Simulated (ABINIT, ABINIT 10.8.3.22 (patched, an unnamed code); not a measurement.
# A GW chain in ABINIT: RbBH4 (F-43m)

How does a plane-wave GW calculation on RbBH4 (F-43m) run from the first input to the gap?

Calculated with ABINIT 10.8.3.22 (patched build); PBEsol and many-body steps on it, plane waves.

Most raw output is cut from this account.

## 1. The starting structure

The structure is cubic, space group F-43m (No. 216). Conventional cell: a = 6.906 Å, b = 6.906 Å, c = 6.906 Å, α = 90.00°, β = 90.00°, γ = 90.00°. Nearest to Rb lie 12 H at 2.92 Å and 6 B at 3.45 Å. B has 4 H at 1.23 Å and 6 Rb at 3.45 Å nearest. Nearest to H lie 1 B at 1.23 Å and 6 H at 2.00 to 2.88 Å and 3 Rb at 2.92 Å. Farther neighbours are not listed.

The cell and positions are those that the Materials Project relaxed with its own functionals (PBE, PBE+U or r2SCAN), kept fixed.

## 2. Ground state

This step: ABINIT 10.8.3.22 (patched build); DFT, PBEsol, plane waves, norm-conserving pseudopotentials.

The ground-state density comes first.

File run.abi:

```
acell 3*1.0 Angstrom
rprim 
  -0.000000000000 3.453240220000 3.453240220000
  3.453240220000 -0.000000000000 3.453240220000
  3.453240220000 3.453240220000 -0.000000000000
ntypat 3
znucl 37 5 1
natom 6
typat 1 2 3 3 3 3
xred 
  0.000000000000 0.000000000000 0.000000000000
  0.500000000000 0.500000000000 0.500000000000
  0.602415200000 0.602415200000 0.602415200000
  0.192754400000 0.602415200000 0.602415200000
  0.602415200000 0.602415200000 0.192754400000
  0.602415200000 0.192754400000 0.602415200000
pp_dirpath "pseudos"
pseudos "Rb.upf, B.upf, H.upf"
ecut 34
ngkpt 6 6 6
nshiftk 1
shiftk 0 0 0
kptopt 1
chksymbreak 0
nband 15
occopt 1
tolvrs 1e-10
nstep 60
prtwf 0
optforces 0
optstress 0
indata_prefix "in"
outdata_prefix "out"
tmpdata_prefix "tmp"
```

Command:

```console
$ abinit run.abi > log
```

Run time: 50 s. Hardware: 1 MPI rank of Arm Neoverse V1, shared host; peak memory 0.11 GiB.

This step gave:

| Item | Value |
| --- | --- |
| total energy | -880.6446 eV |
| gap | 5.909 eV |
| k of the valence top | 0, 0, 0 |
| k of the conduction bottom | 0.5, 0.5, 0 |
| least direct gap | 6.018 eV |

The gap is indirect, with the least direct gap 0.11 eV higher.

## 3. Bands along the symmetry lines

The cheap functional maps the bands first; the places of the edges decide which points the dearer methods must see.

File run.abi:

```
acell 3*1.0 Angstrom
rprim 
  -0.000000000000 3.453240220000 3.453240220000
  3.453240220000 -0.000000000000 3.453240220000
  3.453240220000 3.453240220000 -0.000000000000
ntypat 3
znucl 37 5 1
natom 6
typat 1 2 3 3 3 3
xred 
  0.000000000000 0.000000000000 0.000000000000
  0.500000000000 0.500000000000 0.500000000000
  0.602415200000 0.602415200000 0.602415200000
  0.192754400000 0.602415200000 0.602415200000
  0.602415200000 0.602415200000 0.192754400000
  0.602415200000 0.192754400000 0.602415200000
pp_dirpath "pseudos"
pseudos "Rb.upf, B.upf, H.upf"
ecut 34
iscf -2
irdden 1
kptopt 0
nkpt 50
kpt 
  0.00000000 0.00000000 0.00000000
  -0.06250000 -0.06250000 0.00000000
  -0.12500000 -0.12500000 0.00000000
  -0.18750000 -0.18750000 0.00000000
  -0.25000000 -0.25000000 0.00000000
  -0.31250000 -0.31250000 0.00000000
  -0.37500000 -0.37500000 0.00000000
  -0.43750000 -0.43750000 0.00000000
  -0.50000000 -0.50000000 0.00000000
  -0.48437500 -0.48437500 0.03125000
  -0.46875000 -0.46875000 0.06250000
  -0.45312500 -0.45312500 0.09375000
  -0.43750000 -0.43750000 0.12500000
  -0.42187500 -0.42187500 0.15625000
  -0.40625000 -0.40625000 0.18750000
  -0.39062500 -0.39062500 0.21875000
  -0.37500000 -0.37500000 0.25000000
  -0.37500000 0.00000000 0.37500000
  -0.32812500 0.00000000 0.32812500
  -0.28125000 0.00000000 0.28125000
  -0.23437500 0.00000000 0.23437500
  -0.18750000 0.00000000 0.18750000
  -0.14062500 0.00000000 0.14062500
  -0.09375000 0.00000000 0.09375000
  -0.04687500 0.00000000 0.04687500
  0.00000000 0.00000000 0.00000000
  0.00000000 0.00000000 0.06250000
  0.00000000 0.00000000 0.12500000
  0.00000000 0.00000000 0.18750000
  0.00000000 0.00000000 0.25000000
  0.00000000 0.00000000 0.31250000
  0.00000000 0.00000000 0.37500000
  0.00000000 0.00000000 0.43750000
  -0.00000000 0.00000000 0.50000000
  -0.06250000 -0.03125000 0.46875000
  -0.12500000 -0.06250000 0.43750000
  -0.18750000 -0.09375000 0.40625000
  -0.25000000 -0.12500000 0.37500000
  -0.31250000 -0.15625000 0.34375000
  -0.37500000 -0.18750000 0.31250000
  -0.43750000 -0.21875000 0.28125000
  -0.50000000 -0.25000000 0.25000000
  -0.50000000 -0.28125000 0.21875000
  -0.50000000 -0.31250000 0.18750000
  -0.50000000 -0.34375000 0.15625000
  -0.50000000 -0.37500000 0.12500000
  -0.50000000 -0.40625000 0.09375000
  -0.50000000 -0.43750000 0.06250000
  -0.50000000 -0.46875000 0.03125000
  -0.50000000 -0.50000000 0.00000000
istwfk *1
nband 15
nbdbuf 2
tolwfr 1e-08
nstep 40
prtwf 0
prtvol 0
indata_prefix "in"
outdata_prefix "out"
tmpdata_prefix "tmp"
```

Command:

```console
$ abinit run.abi > log
```

Wall time 71 s (1 MPI rank); peak memory 0.13 GiB.

Numbers from this step:

- gap: 5.909 eV
- k of the valence top: 0, 0, 0
- k of the conduction bottom: -0.5, -0.5, 0
- least direct gap: 6.018 eV

The gap is 5.909 eV, as in the run before at this level.

Electronic bands along the path, in eV, zero at the top of the highest filled band; v1 is the highest filled band, c1 the lowest empty one:

```
    point     v4     v3     v2     v1    c1    c2    c3     c4
        Γ  -5.71   0.00   0.00   0.00  6.17  7.51  7.51   7.51
  halfway  -5.35  -0.65  -0.07  -0.07  6.39  7.21  8.97   8.97
        X  -5.33  -0.75  -0.11  -0.11  5.91  8.26  9.73  10.24
  halfway  -5.28  -0.75  -0.18  -0.13  6.10  8.43  9.28  10.35
        U  -5.18  -0.79  -0.29  -0.19  6.64  8.40  9.02  10.11
jump to K  -5.18  -0.79  -0.29  -0.19  6.64  8.40  9.02  10.11
  halfway  -5.24  -0.71  -0.20  -0.13  7.07  7.40  8.15   9.04
        Γ  -5.71   0.00   0.00   0.00  6.17  7.51  7.51   7.51
  halfway  -5.34  -0.57  -0.13  -0.13  6.88  7.48  8.14   8.14
        L  -4.96  -1.10  -0.26  -0.26  7.19  8.34  9.70   9.70
  halfway  -5.06  -0.94  -0.30  -0.22  7.30  7.82  9.35   9.80
        W  -5.17  -0.75  -0.39  -0.16  7.18  7.58  8.93  10.23
  halfway  -5.25  -0.75  -0.25  -0.13  6.30  8.57  8.82  10.50
        X  -5.33  -0.75  -0.11  -0.11  5.91  8.26  9.73  10.24
```

## 4. Empty states on the mesh, 2×2×2 mesh, 155 bands

The sums over transitions need many empty states on a uniform mesh; this step solves for them.

File run.abi:

```
acell 3*1.0 Angstrom
rprim 
  -0.000000000000 3.453240220000 3.453240220000
  3.453240220000 -0.000000000000 3.453240220000
  3.453240220000 3.453240220000 -0.000000000000
ntypat 3
znucl 37 5 1
natom 6
typat 1 2 3 3 3 3
xred 
  0.000000000000 0.000000000000 0.000000000000
  0.500000000000 0.500000000000 0.500000000000
  0.602415200000 0.602415200000 0.602415200000
  0.192754400000 0.602415200000 0.602415200000
  0.602415200000 0.602415200000 0.192754400000
  0.602415200000 0.192754400000 0.602415200000
pp_dirpath "pseudos"
pseudos "Rb.upf, B.upf, H.upf"
ecut 34
ngkpt 2 2 2
nshiftk 1
shiftk 0 0 0
kptopt 1
chksymbreak 0
iscf -2
irdden 1
istwfk *1
nband 155
nbdbuf 14
tolwfr 1e-09
nstep 60
prtvol 0
indata_prefix "in"
outdata_prefix "out"
tmpdata_prefix "tmp"
```

Command:

```console
$ abinit run.abi > log
```

The job ended after 89 s (1 MPI rank; peak memory 0.12 GiB).

This step gave:

```yaml
gap: 5.909 eV
k_of_the_valence_top: 0, 0, 0
k_of_the_conduction_bottom: 0.5, 0.5, 0
least_direct_gap: 6.018 eV
k_points_computed: 3
lowest_point_of_the_top_converged_band_above_the_valence_top: 74.3886 eV
```

On this mesh the gap is 5.909 eV.

## 5. Screening, 2×2×2 mesh, 141 bands, screening to 176.9 eV

The RPA dielectric matrix is built and inverted for each q.

This step: RPA screening on PBEsol, plane waves, norm-conserving pseudopotentials.

Edit run.abi of step 4 so:

```diff
@@ -24,10 +24,11 @@
 chksymbreak 0
-iscf -2
-irdden 1
 istwfk *1
-nband 155
-nbdbuf 14
-tolwfr 1e-09
-nstep 60
-prtvol 0
+occopt 1
+irdwfk 1
+optdriver 3
+nband 141
+ecuteps 6.5
+inclvkb 2
+awtr 1
+symchi 1
 indata_prefix "in"
```

Command:

```console
$ abinit run.abi > log
```

Elapsed: 21 s, on 1 MPI rank; peak memory 0.43 GiB.

Numbers from this step:

```yaml
eps_infinity_with_local_fields_on_this_mesh_along_the_program_s_q_direction: 2.331
the_same_without_local_fields: 2.686
plasma_frequency: 16.37 eV
plane_waves_in_the_screening_matrix: 459
```

Local fields lower ε∞ by 13 %. On a Γ-centred mesh this coarse the value itself is usually too large, while a short band sum pulls it down.

## 6. Self-energy, 2×2×2 mesh, 141 bands, screening to 176.9 eV

The self-energy is evaluated for the states that the input lists, and the levels follow from it, in one-shot runs by the linearised quasiparticle equation.

This step: G0W0 on PBEsol, plane waves, norm-conserving pseudopotentials.

Edit run.abi of step 5 so:

```diff
@@ -27,8 +27,17 @@
 irdwfk 1
-optdriver 3
+optdriver 4
 nband 141
+gwcalctyp 0
+ecutsigx 34
+symsigma 1
+nkptgw 2
+kptgw 
+  0.0000000000 0.0000000000 0.0000000000
+  0.5000000000 0.5000000000 0.0000000000
+bdgw 
+  6 12
+  7 10
 ecuteps 6.5
-inclvkb 2
-awtr 1
-symchi 1
+irdscr 1
+ppmodel 1
 indata_prefix "in"
```

Command:

```console
$ abinit run.abi > log
```

Elapsed: 55 s, on 1 MPI rank; peak memory 0.45 GiB.

This step gave:

```yaml
g0w0_gap_on_the_points_computed: 8.747 eV
starting_gap_on_the_mesh: 5.909 eV
k_of_the_valence_top: 0, 0, 0
k_of_the_conduction_bottom: 0.5, 0.5, 0
z_at_the_valence_top: 0.819
z_at_the_conduction_bottom: 0.873
least_direct_g0w0_gap_on_the_computed_points: 8.853 eV
```

The gap on the mesh goes from 5.91 eV to 8.75 eV, a correction of +2.84 eV.

Limits: finite bands, cutoff and mesh; no spin-orbit coupling; coarse k mesh. v1 is the top filled band, c1 the lowest empty one. The levels before and after the correction (eV, zero at the valence-band top of each column):

```csv
,conduction bottom,valence top
Kohn-Sham,5.91,0.00
G0W0,8.75,0.00
```

```csv
,level,energy (eV)
Kohn-Sham,Γ v3-v1,0.000
Kohn-Sham,Γ c1,6.167
Kohn-Sham,Γ c2-c4,7.514
Kohn-Sham,(0.5 0.5 0) v2-v1,-0.110
Kohn-Sham,(0.5 0.5 0) c1,5.909
Kohn-Sham,(0.5 0.5 0) c2,8.256
G0W0,Γ v3-v1,0.000
G0W0,Γ c1,9.051
G0W0,Γ c2-c4,10.669
G0W0,(0.5 0.5 0) v2-v1,-0.106
G0W0,(0.5 0.5 0) c1,8.747
G0W0,(0.5 0.5 0) c2,11.299
```

## 7. Where the time went

Times are wall times on 1 MPI rank of Arm Neoverse V1, shared host, good to a factor of about two.

```
                          step  time  share  memory (GiB)
                  ground state  50 s   18 %          0.11
bands along the symmetry lines  71 s   25 %          0.13
      empty states on the mesh  89 s   31 %          0.12
                     screening  21 s    7 %          0.43
                   self-energy  55 s   19 %          0.45
```

## 8. Outcome

```json
{
  "PBEsol gap": "5.91 eV, indirect",
  "G0W0 gap on the mesh": "8.75 eV",
  "GW settings": "2×2×2 mesh, 141 bands, screening to 176.9 eV, Godby-Needs plasmon pole",
  "known limits": "not at the basis limit; no spin-orbit coupling; coarse k mesh"
}
```

**Reading.** G0W0 moves the gap on the mesh from 5.91 eV to 8.75 eV (+2.84 eV), with Z of 0.82 and 0.87 at the edges. Local fields lower the RPA ε∞ on this mesh from 2.69 to 2.33; a Γ-centred mesh this coarse tends to raise both, most where the direct gap is narrow, while a short band sum lowers them. Only 2 of the mesh's irreducible points were corrected, so a valley elsewhere could overtake. Bands and cutoff are finite, so the gap is not at the basis limit. The miss can reach some tenths of an eV and take either sign; the mesh is an error of its own. In the G0W0 run levels were corrected at 2 k points alone, so a gap called «on the mesh» is the least over those, and an edge elsewhere would be missed. The 2×2×2 mesh is coarse for this cell, which bears on the long-range parts of exchange and screening. The many-body steps are scalar-relativistic: spin-orbit coupling is not in them.

[Paths, hosts, dates, memory and timing lines, banners, echoed tables and standing remarks are left out of the program output.]

[Logs are printed without paths, hosts, clocks, repeated set-up lines and the standing remarks that a program may print on its own settings, such as how far it seeks lower states.]

[Runs of the session that timed out or met a known fault of the program may be left out.]

[Hosts, paths, dates, database ids (printed as entryN), source tags and the programs' standing remarks are cut or masked in the printed files.]

[G0W0 gaps are taken among the corrected bands and points alone; a level outside them can change the order at an edge.]

[Where the unnamed code stands beside ABINIT at settings called matched, ABINIT's density can come from a denser mesh and the files from another edition; pairs whose starting gaps differed by over 0.03 eV were left out, so agreement reads better than it is.]
